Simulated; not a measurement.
# Heat capacity at 200 K and zero-point energy of zinc-blende GaP from three phonon edge frequencies

## What is wanted

The thermal budget of a cooled gallium phosphide device needs the heat capacity of the crystal, and an energy balance between phases or compounds needs its zero-point energy. Both are sums over the whole phonon spectrum. This memo asks how much of them can be recovered at 200 K from three frequencies: the top of the acoustic branches and the two edges of the optical branches.

## The model

In the harmonic approximation, a mode of angular frequency $\omega$ has the mean energy

$$u=\hbar\omega\left(\frac12+\frac{1}{e^{y}-1}\right),\qquad y=\frac{\hbar\omega}{k_BT}.$$

Its derivative with respect to temperature is the heat capacity of the mode,

$$c=k_B\,\frac{y^2e^y}{(e^y-1)^2}.$$

A mole of atoms has $3N_A$ modes. Zinc-blende GaP has two atoms in the primitive cell, hence three acoustic and three optical branches, and each group holds $3N_A/2$ modes.

**Acoustic part.** The first approximation is one linear dispersion for all three branches. The number of modes then grows as the volume of a sphere in wavevector space, so the density of modes is proportional to $\omega^2$. The second is to end this spectrum at the computed top of the acoustic branches, $\omega_a$. Normalised to the right number of modes,

$$g(\omega)=\frac{3N_A}{2}\,\frac{3\omega^2}{\omega_a^3},\qquad 0\le\omega\le\omega_a.$$

Integrating $c$ over this density, with $t=\hbar\omega/k_BT$ and $x_a=\hbar\omega_a/k_BT$, gives

$$C_a=\frac{3R}{2}\,\frac{3I}{x_a^3},\qquad I=\int_0^{x_a}\frac{t^4e^t}{(e^t-1)^2}\,dt.$$

For small $x_a$ the integrand tends to $t^2$, so $I\to x_a^3/3$ and $C_a\to 3R/2$, the classical value for half the modes.

**Optical part.** All optical modes are given one frequency $\omega_E$, so that

$$C_o=\frac{3R}{2}\,\frac{x_E^2e^{x_E}}{(e^{x_E}-1)^2},\qquad x_E=\frac{\hbar\omega_E}{k_BT}.$$

Two of the three optical branches are transverse. A rough rule from ionic crystals places them at the lower edge and the longitudinal branch at the upper one:

$$\tilde\nu_E=\frac{2\tilde\nu_1+\tilde\nu_2}{3}.$$

**Zero-point energy.** The mean of $\hbar\omega/2$ over the acoustic spectrum is

$$\int_0^{\omega_a}\frac{\hbar\omega}{2}\,\frac{3\omega^2}{\omega_a^3}\,d\omega=\frac38\hbar\omega_a.$$

With 3/2 acoustic and 3/2 optical modes an atom,

$$Z=\frac32\left(\frac38\hbar\omega_a+\frac12\hbar\omega_E\right).$$

## Input

The frequencies are computed, not measured. They come from a finite-displacement phonon calculation with the r2SCAN functional, whose starting structure was taken from the Crystallography Open Database.

| quantity | symbol | value | unit | origin |
| --- | --- | --- | --- | --- |
| top of the acoustic branches | $\tilde\nu_a$ | 250.9 | cm⁻¹ | computed [1] |
| bottom of the optical branches | $\tilde\nu_1$ | 329.1 | cm⁻¹ | computed [1] |
| top of the optical branches | $\tilde\nu_2$ | 396.6 | cm⁻¹ | computed [1] |
| temperature | $T$ | 200 | K | chosen condition |
| highest second-lowest frequency over the computed wavevectors (about the top of the transverse acoustic branches) | $\tilde\nu_{TA}$ | 148.8 | cm⁻¹ | computed [1] |
| arithmetic mean frequency of the whole spectrum | $\langle\tilde\nu\rangle$ | 251.5 | cm⁻¹ | computed [1] |

[1] Computed: unnamed code, DFT r2SCAN, scalar-relativistic, plane waves, PAW.

Constants: $hc/k_B$ = 1.4388 K per cm⁻¹; $R$ = 8.3145 J/(mol K); 0.12398 meV per cm⁻¹.

The runs behind the computed values (settings):

| task | program | k mesh | q mesh or supercell | cutoff | occupations | volume an atom (Å³) | gap on the mesh (eV) |
| --- | --- | --- | --- | --- | --- | --- | --- |
| phonons by finite displacements | unnamed code | 6×6×6 | 6×6×6 | 500 eV | fixed | 20.250 | 1.91 |

## Working

The reduced acoustic cut-off is

$$x_a=\frac{hc}{k_B}\frac{\tilde\nu_a}{T}=\frac{1.4388\times250.9}{200}=1.805.$$

The integral is done by Simpson's rule with eight equal intervals. The integrand is evaluated at nine points, each value is multiplied by its weight, and the sum is multiplied by a third of the step; the step is 0.2256.

Integrand t⁴eᵗ/(eᵗ − 1)² at 9 even points from 0 to the upper limit (arithmetic):

| t | integrand | Simpson weight |
| --- | --- | --- |
| 0 | 0 | 1 |
| 0.2256 | 0.05069 | 4 |
| 0.4512 | 0.2002 | 2 |
| 0.6769 | 0.4411 | 4 |
| 0.9025 | 0.7614 | 2 |
| 1.128 | 1.146 | 4 |
| 1.354 | 1.577 | 2 |
| 1.579 | 2.035 | 4 |
| 1.805 | 2.501 | 1 |

This gives $I=1.675$, and the acoustic heat capacity is

$$C_a=1.5\times8.3145\times\frac{3\times1.675}{1.805^3}=10.66\ \text{J/(mol K)}.$$

For the optical part,

$$\tilde\nu_E=\frac{2\times329.1+396.6}{3}=351.6\ \text{cm}^{-1},$$

$$x_E=\frac{1.4388\times351.6}{200}=2.529,$$

$$C_o=1.5\times8.3145\times\frac{2.529^2\,e^{2.529}}{(e^{2.529}-1)^2}=7.511\ \text{J/(mol K)}.$$

The heat capacity a mole of atoms is the sum,

$$C_V=10.66+7.511=18.17\ \text{J/(mol K)}.$$

A mole of GaP formula units has twice this value.

For the zero-point energy, the bracket written in wavenumbers is the mean frequency of the model spectrum:

$$\frac38\times250.9+\frac{351.6}{2}=269.9\ \text{cm}^{-1},$$

$$Z=1.5\times0.12398\times269.9=50.19\ \text{meV an atom}.$$

## The answer and its doubt

| quantity | model | reference value | unit | model less reference |
| --- | --- | --- | --- | --- |
| heat capacity at 200 K, against the sum over the full harmonic spectrum | 18.17 | 18.64 (a) | J/(mol K) | −0.47 (−2.5 %) |
| zero-point energy an atom, against the sum over the full harmonic spectrum | 50.19 | 46.78 (a) | meV | +3.4 (+7.3 %) |

(a) Full calculation, as in [1].

The reference sums the full harmonic spectrum of the same calculation. The comparison therefore tests the reduction to three frequencies, not the frequencies themselves. The three edges serve well for the heat capacity at 200 K and less well for the zero-point energy, which is proportional to the mean frequency.

That mean is 269.9 cm⁻¹ in the model and 251.5 cm⁻¹ in the full spectrum, an excess of about 18 cm⁻¹. The optical part does not cause it: in the full calculation the mean of the optical branches lies about 12 cm⁻¹ above $\tilde\nu_E$, so the model puts these modes too low. The excess comes from the acoustic part, which is too high.

The main reason is the single cut-off. The value 250.9 cm⁻¹ belongs to the longitudinal branch, while the transverse branches end near 148.8 cm⁻¹. Giving those two branches their own Debye cut-off lowers the overall mean by a quarter of the difference of 102.1 cm⁻¹, or about 26 cm⁻¹. For the heat capacity, expanding the integrand gives the Debye factor

$$\frac{3I}{x^3}\approx1-\frac{x^2}{20}+\frac{x^4}{560}.$$

Between $x\approx1.8$ and $x\approx1.1$ it rises by about 0.09. The two transverse branches carry $R$ in the classical limit, so $C_V$ gains about 0.75 J/(mol K).

Both corrections have the right sign and overshoot, by about 7 cm⁻¹ and 0.3 J/(mol K). Most of both remainders comes from the optical part, whose true mean lies above $\tilde\nu_E$ as stated. Raising it to that value raises the zero-point energy and lowers the heat capacity. A Debye spectrum remains an approximation for the transverse branches too, since they flatten towards the zone boundary. On cooling to a few tens of kelvin these low modes dominate the heat capacity, and the three-edge model should not be used there.

The frequencies carry a doubt of their own, which this comparison does not test. If all of them were shifted by 3 %, say, $Z$ would move by about 1.5 meV in the same direction and $C_V$ by about 0.3 J/(mol K) in the opposite one. The full sums share this doubt.

For design work the full sums, 18.64 J/(mol K) and 46.78 meV, are the better values. The harmonic zero-point energy is fixed by the mean frequency alone, but that mean needs the whole spectrum. Calorimetry near 200 K would test what both columns have in common: the computed forces, the harmonic approximation and the fixed volume.

Measured cost of this study's runs, whether or not they are used above (r2SCAN, GaP, cutoff 500 eV), all on 1 × NVIDIA GB200 (shared by up to 2 runs) with 18 threads of Arm Neoverse V2, shared host:

| run | atoms | k-mesh | q-mesh | third-order supercell | dense mesh | wall time |
| --- | --- | --- | --- | --- | --- | --- |
| cell relaxation | 2 | 8×8×8 | – | – | – | 1.5 s |
| cell relaxation | 2 | 9×9×9 | – | – | – | 2 s |
| finite-displacement phonons and thermal conductivity | 2 in the unit cell | 6×6×6 | 6×6×6 | 3×3×3 | 19×19×19 | 3.7 min |
